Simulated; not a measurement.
# Straining SiO2 (P3_221): density functionals against G0W0, part 2 of 2

Does the cheap functional get the change of gap under strain right for SiO2 (P3_221)?

A semilocal functional, HSE06 and G0W0, plane waves, PAW. Known limits of the many-body steps: not at the basis limit; coarse k mesh.

So far. Step 13 (Uniaxial along z -3.0 %: HSE06): The gap stands +1.86 eV against PBE. Step 14 (Biaxial in xy -1.5 %: PBE): The gap is indirect, with the least direct gap 0.24 eV higher.

### 15. Biaxial in xy -1.5 %: G0W0

This step: G0W0 on PBE, plane waves, PAW; PAW set soft_1.

input.yaml

```yaml
crystal:
  lattice:
    - [4.8426146, 0.0, 0.0]
    - [-2.4213073, 4.1938272643, 0.0]
    - [0.0, 0.0, 5.4084]
  atoms:
    - { symbol: Si, position: [0.46157533, 0.0, 0.6666666667] }
    - { symbol: Si, position: [0.0, 0.46157533, 0.3333333333] }
    - { symbol: Si, position: [0.53842467, 0.53842467, 0.0] }
    - { symbol: O, position: [0.4072035779, 0.2817777129, 0.7743310088] }
    - { symbol: O, position: [0.7182222871, 0.125425865, 0.4409976755] }
    - { symbol: O, position: [0.874574135, 0.5927964221, 0.1076643421] }
    - { symbol: O, position: [0.2817777129, 0.4072035779, 0.2256689912] }
    - { symbol: O, position: [0.125425865, 0.7182222871, 0.5590023245] }
    - { symbol: O, position: [0.5927964221, 0.874574135, 0.8923356579] }
kpoints:
  mp_grid: { grid: [6, 6, 2] }
hamiltonian:
  xc: pbe
  pseudopotentials: { kind: paw, paw: { folder: soft_1 } }
scf:
  occupations: { method: fixed }
gw:
  n_empty_bands: 425
  ecut_chi: 140
  qp_bands: [v3, c3]
  qp_kpoints: band_edges
  screening: { model: contour_deformation }
```

Run with:

```bash
$ dft run input.yaml --threads 3 --pin off --max-ram 92160MiB --backend cuda --events-out ev --progress --plain --runs-dir out --devices 1 --max-vram 13GiB
```

Elapsed: 36 s, on 1 × NVIDIA H100 80GB HBM3 (shared by 6 runs) with 3 threads of AMD EPYC 7R13 (Zen 3), shared host; peak memory 1.7 GiB; 47 s of CPU time.

This step gave:

* bands summed: 449
* RPA ε∞ on this mesh (eigenvalues): 2.417, 2.417, 2.465
* plane waves in the screening matrix: 407
* G0W0 gap on the mesh: 8.858 eV
* k of the valence top: 0.3333, 0.3333, 0
* k of the conduction bottom: 0, 0, 0
* starting gap on the mesh: 5.938 eV
* least direct G0W0 gap on the computed points: 9.143 eV

The gap on the mesh goes from 5.94 eV to 8.86 eV, a correction of +2.92 eV. Between the two edge states, bare exchange in place of the xc potential would open the gap by 10.65 eV, and correlation takes back 7.73 eV.

### 16. Biaxial in xy -1.5 %: HSE06

This step: DFT, HSE06, plane waves, PAW; PAW set soft_1.

input.yaml: that of step 15 with these lines changed.

```diff
@@ -17,4 +17,14 @@
   mp_grid: { grid: [6, 6, 2] }
+  band_path:
+    path:
+      - [0.0, 0.0, 0.0]
+      - [0.5, 0.0, 0.0]
+      - [0.33333333, 0.33333333, 0.0]
+      - [0.0, 0.0, 0.5]
+      - [0.5, 0.0, 0.5]
+      - [0.33333333, 0.33333333, 0.5]
+      - [0.0, 0.0, 0.05]
+    npoints: 1
 hamiltonian:
-  xc: pbe
+  xc: hse06
   pseudopotentials: { kind: paw, paw: { folder: soft_1 } }
@@ -22,7 +32,8 @@
   occupations: { method: fixed }
-gw:
-  n_empty_bands: 425
-  ecut_chi: 140
-  qp_bands: [v3, c3]
-  qp_kpoints: band_edges
-  screening: { model: contour_deformation }
+  n_extra_bands: 7
+output:
+  eigenvalues: true
+  write_density: true
+  write_potential: true
+  elf: true
+  volumetric_format: npy
```

It took 35 s on 1 × NVIDIA H100 80GB HBM3 (shared by 6 runs) with 3 threads; peak memory 1.4 GiB; 33 s of CPU time.

Numbers from this step:

- gap: 7.800 eV
- valence top at: K
- conduction bottom at: Γ
- least direct gap: 8.048 eV

The gap stands +1.86 eV against PBE.

### 17. Uniaxial along x +4.0 %: PBE

This step: DFT, PBE, plane waves, PAW; PAW set soft_1.

The cell differs from the one that the last finished run ended in (a 4.843 → 5.113 Å, b 4.843 → 4.966 Å, γ 120.0 → 121.0°).

input.yaml

```yaml
crystal:
  lattice:
    - [5.1130144, 0.0, 0.0]
    - [-2.5565072, 4.2576926541, 0.0]
    - [0.0, 0.0, 5.4084]
  atoms:
    - { symbol: Si, position: [0.4764380032, 0.0, 0.6666666667] }
    - { symbol: Si, position: [-0.0027152997, 0.4692066887, 0.3307855407] }
    - { symbol: Si, position: [0.5280780117, 0.5307933113, 0.0025477926] }
    - { symbol: O, position: [0.4245923313, 0.270370874, 0.7834349377] }
    - { symbol: O, position: [0.7334658433, 0.1397650712, 0.4497379645] }
    - { symbol: O, position: [0.8412736746, 0.5903284683, 0.1311999224] }
    - { symbol: O, position: [0.2509452063, 0.4096715317, 0.2021334109] }
    - { symbol: O, position: [0.1542214572, 0.729629126, 0.5498983957] }
    - { symbol: O, position: [0.5937007721, 0.8602349288, 0.8835953688] }
kpoints:
  mp_grid: { grid: [6, 6, 4] }
  band_path:
    path:
      - [0.0, 0.0, 0.0]
      - [0.5, 0.0, 0.0]
      - [0.33333333, 0.33333333, 0.0]
      - [0.0, 0.0, 0.5]
      - [0.5, 0.0, 0.5]
      - [0.33333333, 0.33333333, 0.5]
      - [0.0, 0.0, 0.05]
    npoints: 1
hamiltonian:
  xc: pbe
  pseudopotentials: { kind: paw, paw: { folder: soft_1 } }
scf:
  occupations: { method: fermi_dirac, width: 0.02 }
  n_extra_bands: 7
output:
  eigenvalues: true
  write_density: true
  write_potential: true
  elf: true
  volumetric_format: npy
```

The job ended after 16 s (1 × NVIDIA H100 80GB HBM3 (shared by 6 runs) with 3 threads; peak memory 0.91 GiB; 13 s of CPU time).

This step gave:

```
gap                  : 5.707 eV
valence top at       : k = (0.000, -0.500, 0.000)
conduction bottom at : Γ
least direct gap     : 5.954 eV
```

The gap is indirect, with the least direct gap 0.25 eV higher.

### 18. Uniaxial along x +4.0 %: G0W0

This step: G0W0 on PBE, plane waves, PAW; PAW set soft_1.

input.yaml, the sections that differ from step 17:

```yaml
kpoints:
  mp_grid: { grid: [6, 6, 2] }
scf:
  occupations: { method: fixed }
gw:
  n_empty_bands: 425
  ecut_chi: 140
  qp_bands: [v3, c3]
  qp_kpoints: band_edges
  screening: { model: contour_deformation }
# crystal, hamiltonian: as in step 17
# output: removed
```

Wall time 59 s (1 × NVIDIA H100 80GB HBM3 (shared by 6 runs) with 3 threads); peak memory 2.2 GiB; 96 s of CPU time.

Numbers from this step:

```
bands summed                                 : 449
RPA ε∞ on this mesh (eigenvalues)            : 2.325, 2.357, 2.359
plane waves in the screening matrix          : 447
G0W0 gap on the mesh                         : 8.625 eV
k of the valence top                         : 0, -0.5, 0
k of the conduction bottom                   : 0, 0, 0
starting gap on the mesh                     : 5.707 eV
least direct G0W0 gap on the computed points : 8.930 eV
```

The gap on the mesh goes from 5.71 eV to 8.63 eV, a correction of +2.92 eV. Between the two edge states, bare exchange in place of the xc potential would open the gap by 10.51 eV, and correlation takes back 7.59 eV.

### 19. Uniaxial along x +4.0 %: HSE06

This step: DFT, HSE06, plane waves, PAW; PAW set soft_1.

input.yaml: that of step 18 with these lines changed.

```diff
@@ -17,4 +17,14 @@
   mp_grid: { grid: [6, 6, 2] }
+  band_path:
+    path:
+      - [0.0, 0.0, 0.0]
+      - [0.5, 0.0, 0.0]
+      - [0.33333333, 0.33333333, 0.0]
+      - [0.0, 0.0, 0.5]
+      - [0.5, 0.0, 0.5]
+      - [0.33333333, 0.33333333, 0.5]
+      - [0.0, 0.0, 0.05]
+    npoints: 1
 hamiltonian:
-  xc: pbe
+  xc: hse06
   pseudopotentials: { kind: paw, paw: { folder: soft_1 } }
@@ -22,7 +32,4 @@
   occupations: { method: fixed }
-gw:
-  n_empty_bands: 425
-  ecut_chi: 140
-  qp_bands: [v3, c3]
-  qp_kpoints: band_edges
-  screening: { model: contour_deformation }
+  n_extra_bands: 7
+output:
+  eigenvalues: true
```

It took 36 s on 1 × NVIDIA H100 80GB HBM3 (shared by 6 runs) with 3 threads; peak memory 1.7 GiB; 34 s of CPU time.

This step gave:

```yaml
gap: 7.540 eV
valence_top_at: k = (0.000, -0.500, 0.000)
conduction_bottom_at: Γ
least_direct_gap: 7.797 eV
```

The gap stands +1.83 eV against PBE.

### 20. Gaps under strain

Gaps in eV; G0W0 is the start's gap plus the shift on one mesh and one count of bands for all cells.

```csv
strain,PBE,G0W0@PBE,HSE06,"change, PBE","change, G0W0@PBE","change, HSE06"
unstrained,5.85,8.77,7.70,-,-,-
hydrostatic +1.0 %,5.77,8.69,7.60,−0.080,−0.078,−0.092
hydrostatic -2.0 %,6.02,8.94,7.90,+0.175,+0.169,+0.200
uniaxial along z -3.0 %,5.91,8.82,7.76,+0.059,+0.052,+0.070
biaxial in xy -1.5 %,5.94,8.86,7.80,+0.092,+0.089,+0.104
uniaxial along x +4.0 %,5.71,8.63,7.54,−0.140,−0.145,−0.155
```

### 21. Summary of results

```yaml
unstrained: PBE 5.85, G0W0@PBE 8.77, HSE06 7.70 eV
hydrostatic_plus_1p0: PBE 5.77, G0W0@PBE 8.69, HSE06 7.60 eV
hydrostatic_minus_2p0: PBE 6.02, G0W0@PBE 8.94, HSE06 7.90 eV
uniaxial_along_z_minus_3p0: PBE 5.91, G0W0@PBE 8.82, HSE06 7.76 eV
biaxial_in_xy_minus_1p5: PBE 5.94, G0W0@PBE 8.86, HSE06 7.80 eV
uniaxial_along_x_plus_4p0: PBE 5.71, G0W0@PBE 8.63, HSE06 7.54 eV
```

**Reading.** Hydrostatic +1.0 %: the G0W0@PBE gap changes by −0.08 eV. Hydrostatic -2.0 %: the G0W0@PBE gap changes by +0.17 eV. Uniaxial along z -3.0 %: the G0W0@PBE gap changes by +0.05 eV. Biaxial in xy -1.5 %: the G0W0@PBE gap changes by +0.09 eV. The slope for hydrostatic strain is −0.082 eV for each per cent, between hydrostatic -2.0 % and hydrostatic +1.0 %. The slope for uniaxial z strain is −0.017 eV for each per cent, between uniaxial along z -3.0 % and unstrained. The slope for biaxial xy strain is −0.059 eV for each per cent, between biaxial in xy -1.5 % and unstrained. The slope for uniaxial x strain is −0.036 eV for each per cent, between unstrained and uniaxial along x +4.0 %. PBE misses the unstrained G0W0@PBE gap by −2.92 eV but its changes by 0.007 eV at most. HSE06 misses the unstrained G0W0@PBE gap by −1.07 eV but its changes by 0.031 eV at most. Levels are read on the mesh, at the zone's corners and at the band edges found on the unstrained path, so a valley that moves off them is missed. The count of screening plane waves jumps between cells, which leaves noise of a few hundredths of an eV in G0W0. The 6×6×2 mesh is coarse for this cell (its supercell is 11 Å along the shortest edge). The RPA ε∞ on it, from the PBE start, is 2.38 and 2.42; such meshes misread the long-range screening, most where the gap is narrow.

[Paths, hosts, dates, memory and timing lines, banners, echoed tables and standing remarks are left out of the program output.]

[Logs are printed without paths, hosts, clocks, repeated set-up lines and the standing remarks that a program may print on its own settings, such as how far it seeks lower states.]

[Runs of the session that timed out or met a known fault of the program may be left out.]

[Cells called generated may have been cut or substituted from an entry of the Crystallography Open Database or the Materials Project.]

[Hosts, paths, dates, database ids (printed as entryN), source tags and the programs' standing remarks are cut or masked in the printed files.]
